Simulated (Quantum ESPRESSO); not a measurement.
# Bands by layer and vacuum level of the (100) face of bcc Rb (6-atom slab), part 5 of 5

Aim: the bands that angle-resolved photoemission would see on the (100) face of bcc Rb (6-atom slab), and the vacuum level.

Quantum ESPRESSO 7.5; DFT, PBEsol, plane waves, ultrasoft GBRV pseudopotentials, scalar-relativistic.

So far. Step 5 (Projected DOS and spectra): At the Fermi level the DOS is 5.50 states/eV a cell, and on the broadened curves Rb 5s holds 53 % of the total there.

## Step 6: Bands by layer (continued)

A(k,E), top over k along the path and E. Zero: Fermi level.

Ten even steps from '0' (0.00 eV⁻¹) to '9' (2.98 eV⁻¹), each cell a mean:
```
234224445676566665433333344432
223554445544445666666553334322
996545554322222223234556654699
445665433222222234433333456544
666544444333333332222222335666
544332211111111122233333333345
112111111111111111222222233221
000111111111111111122322221000
000001111110001111111000000000
000000011111111111000000000000
000000000011111000000000000000
000000000000000000000000000000
000000000000000000000000000000
000000000000000000000000000000
000000000000000000000000000000
000000000000000000000000000000
000000000000000000000000000000
000000000000000000000000000000
000000000000000000000000000000
000000000000000000000000000000
000000000000000000000000000000
000000000000000000000000000000
```
Columns: k along the path (Å⁻¹) from 0 to 1.91; rows upwards: E (eV) from -7.7 to 3.7.

A(k,E), middle over k along the path and E. Zero: Fermi level.

Values in eV⁻¹, 12 rows by 16 columns, each cell a mean:
```
0.48 0.51 0.32 0.34 0.88 1.78 2.40 2.18 1.66 1.39 1.08 0.85 0.51 0.35 0.45 0.49
0.72 0.65 0.82 1.07 1.01 0.77 0.48 0.51 0.62 0.81 0.96 1.06 1.13 0.88 0.66 0.72
1.31 1.37 1.20 1.06 0.87 0.67 0.55 0.61 0.72 0.59 0.56 0.57 0.66 1.03 1.35 1.34
1.00 0.84 0.64 0.34 0.26 0.26 0.28 0.27 0.32 0.53 0.54 0.54 0.57 0.65 0.88 0.97
0.07 0.25 0.37 0.32 0.29 0.26 0.22 0.24 0.29 0.30 0.56 0.65 0.62 0.52 0.19 0.07
0.02 0.02 0.05 0.25 0.31 0.33 0.35 0.34 0.32 0.29 0.12 0.04 0.03 0.03 0.02 0.02
0.01 0.01 0.01 0.01 0.03 0.05 0.08 0.07 0.03 0.02 0.01 0.01 0.01 0.01 0.01 0.01
0.01 0.01 0.01 0.01 0.01 0.01 0.01 0.01 0.01 0.01 0.01 0.01 0.01 0.01 0.01 0.01
0.00 0.00 0.00 0.00 0.00 0.00 0.01 0.01 0.00 0.00 0.00 0.00 0.00 0.00 0.00 0.00
0.00 0.00 0.00 0.00 0.00 0.00 0.00 0.00 0.00 0.00 0.00 0.00 0.00 0.00 0.00 0.00
0.00 0.00 0.00 0.00 0.00 0.00 0.00 0.00 0.00 0.00 0.00 0.00 0.00 0.00 0.00 0.00
0.00 0.00 0.00 0.00 0.00 0.00 0.00 0.00 0.00 0.00 0.00 0.00 0.00 0.00 0.00 0.00
```
Columns: k along the path (Å⁻¹) from 0 to 1.91; rows upwards: E (eV) from -7.7 to 3.7.

Peaks of A(k,E) at the labelled points: for each region the eleven nearest the zero at most, each over 6 % of that point's highest, and the highest may be left out; weight and spread sum the levels within three half widths or 0.3 eV, so near peaks share levels. Peaks of the spectral function, the first 40 of 86 rows:

```csv
point,weight on,E (eV),A (1/eV),weight near the peak,rms spread of levels (eV)
M,total,0.34,7.519,2,0
M,total,0.82,12.54,6,0.105
M,total,0.94,11.95,10,0.198
M,total,1.2,14.83,6,0.112
M,total,1.58,8.194,2,0
M,total,2.02,8.456,2,0
M,total,2.34,15.07,6,0.087
M,total,3.1,7.114,2,0
M,top,0.34,0.547,0.113,0
M,top,0.72,1.545,0.714,0.12
M,top,0.98,1.73,1.704,0.201
M,top,1.2,3.44,1.269,0.098
M,top,1.58,1.774,0.424,0
M,top,2.02,2.201,0.497,0
M,top,2.34,5.225,1.968,0.08
M,top,3.1,1.381,0.37,0
M,middle,0.34,1.873,0.541,0
M,middle,0.82,2.401,0.768,0.059
M,middle,1.2,3.018,0.953,0.062
M,middle,1.58,0.728,0.129,0
M,middle,2.02,1.421,0.401,0
M,middle,2.52,1.01,0.355,0.083
M,middle,3.1,1.166,0.343,0
Γ,total,-1.92,3.532,1,0
Γ,total,-1.58,3.617,1,0
Γ,total,-1.04,3.475,1,0
Γ,total,-0.38,3.466,1,0
Γ,total,0.28,3.544,1,0
Γ,total,0.88,3.825,1,0
Γ,total,1.54,8.612,4,0.102
Γ,total,2,4.333,1,0
Γ,total,2.34,4.59,2,0.145
Γ,total,2.64,5.057,1,0
Γ,total,3.1,21.21,11,0.104
Γ,top,-1.92,0.277,0.065,0
Γ,top,-1.58,0.676,0.193,0
Γ,top,-1.04,0.91,0.269,0
Γ,top,-0.38,0.885,0.26,0
Γ,top,0.28,0.749,0.214,0
Γ,top,0.88,0.576,0.146,0
```

States with weight above 0.08 nearest the zero at M of the zone, within the window kept, -1.9 to 3.8 eV (levels that the program groups as degenerate share a row):

```
E (eV)  weight, total  weight, top  weight, middle
  0.34           2.00         0.11            0.54
  0.70           2.00         0.34            0.10
  0.82           2.00         0.09            0.60
  0.96           2.00         0.28            0.07
  1.18           2.00         0.58            0.38
  1.21           2.00         0.41            0.51
  1.59           2.00         0.42            0.13
  2.01           2.00         0.50            0.40
  2.33           2.00         0.71            0.06
  2.35           2.00         0.76            0.03
```

States with weight above 0.08 nearest the zero at Γ of the zone, within the window kept, -1.9 to 3.8 eV (levels that the program groups as degenerate share a row):

```csv
E (eV),"weight, total","weight, top","weight, middle"
-1.92,1.00,0.07,0.29
-1.58,1.00,0.19,0.02
-1.04,1.00,0.27,0.24
-0.38,1.00,0.26,0.07
0.28,1.00,0.21,0.15
0.87,1.00,0.15,0.20
1.31,1.00,0.06,0.29
1.44,1.00,0.26,0.03
1.54,1.00,0.27,0.07
1.57,1.00,0.19,0.03
```

States with weight above 0.08 nearest the zero at X of the zone, within the window kept, -1.9 to 3.8 eV (levels that the program groups as degenerate share a row):

| E (eV) | weight, total | weight, top | weight, middle |
| --- | --- | --- | --- |
| -0.54 | 2.00 | 0.12 | 0.59 |
| -0.27 | 2.00 | 0.36 | 0.05 |
| 0.12 | 2.00 | 0.48 | 0.46 |
| 0.83 | 2.00 | 0.60 | 0.14 |
| 1.32 | 2.00 | 0.42 | 0.33 |
| 1.82 | 2.00 | 0.41 | 0.29 |
| 2.31 | 2.00 | 0.58 | 0.16 |
| 2.64 | 2.00 | 0.42 | 0.21 |
| 2.64 | 2.00 | 0.10 | 0.55 |
| 2.84 | 2.00 | 0.23 | 0.26 |

## Step 7: Outcome

| Quantity | Value |
| --- | --- |
| work function | 2.15 eV |
| states held at the top | 2.35 eV at M (38 % on each face) |

In words: The Fermi level of the (100) face of bcc Rb (6-atom slab) lies 2.15 eV below the vacuum. 1 level of weight over 0.3 between −3.0 and 3.0 eV at the labelled points keeps to the outer layers (over 36 % in the top region, under 6 % in the middle), as surface states do (in so thin a slab a quantum-well level with a node in the middle can look the same); it lies at 2.35 eV (M), an empty state that only inverse or two-photon photoemission would see. At 21.2 eV the valence spectrum has its highest listed peak within 10.8 eV at 0.3 eV (Rb 4d). The shell named is the one with most of the intensity, cross sections included, not always the one with most states there. In the main run, from 1486.7 eV towards hard X-rays the Rb 4s share grows by 19 points, as its cross section falls more slowly with photon energy than those of the shells it gains on. Small or evenly spaced maxima in the DOS and spectra can be ripples of the k-mesh or the slab's few quantum-well levels.

Measured cost of this study's runs, whether or not they are used above (PBEsol, Rb, 6 atoms, cutoff 544.2 eV), on shared hosts:

| program | run | k-mesh | hardware | wall time |
| --- | --- | --- | --- | --- |
| Quantum ESPRESSO's pw.x | relaxation of atoms | 6×6×1 | 4 MPI ranks of Arm Neoverse V2 | 1.9 min |
| Quantum ESPRESSO's pw.x | SCF | 8×8×1 | 4 MPI ranks of Arm Neoverse V2 | 4 min |
| Quantum ESPRESSO's pp.x and average.x | post-processing | 8×8×1 | 1 thread of Arm Neoverse V2 | 2.6 s |
| Quantum ESPRESSO's projwfc.x | projections | 8×8×1 | 4 MPI ranks of Arm Neoverse V2 | 2.1 s |
| Quantum ESPRESSO's pw.x | bands at fixed density | – | 4 MPI ranks of Arm Neoverse V2 | 6.1 min |

Each time is that of one step. Some steps read the files of earlier runs, which need not all be listed here.

[Logs are printed without paths, hosts, clocks, repeated set-up lines and the standing remarks that a program may print on its own settings, such as how far it seeks lower states.]

[Hosts, paths, dates, database ids (printed as entryN), source tags and the programs' standing remarks are cut or masked in the printed files.]

[Maps of the electrostatic potential energy from the unnamed code leave out the sawtooth potential of an applied field or a dipole correction, so their vacuum need not be flat; work functions include it.]
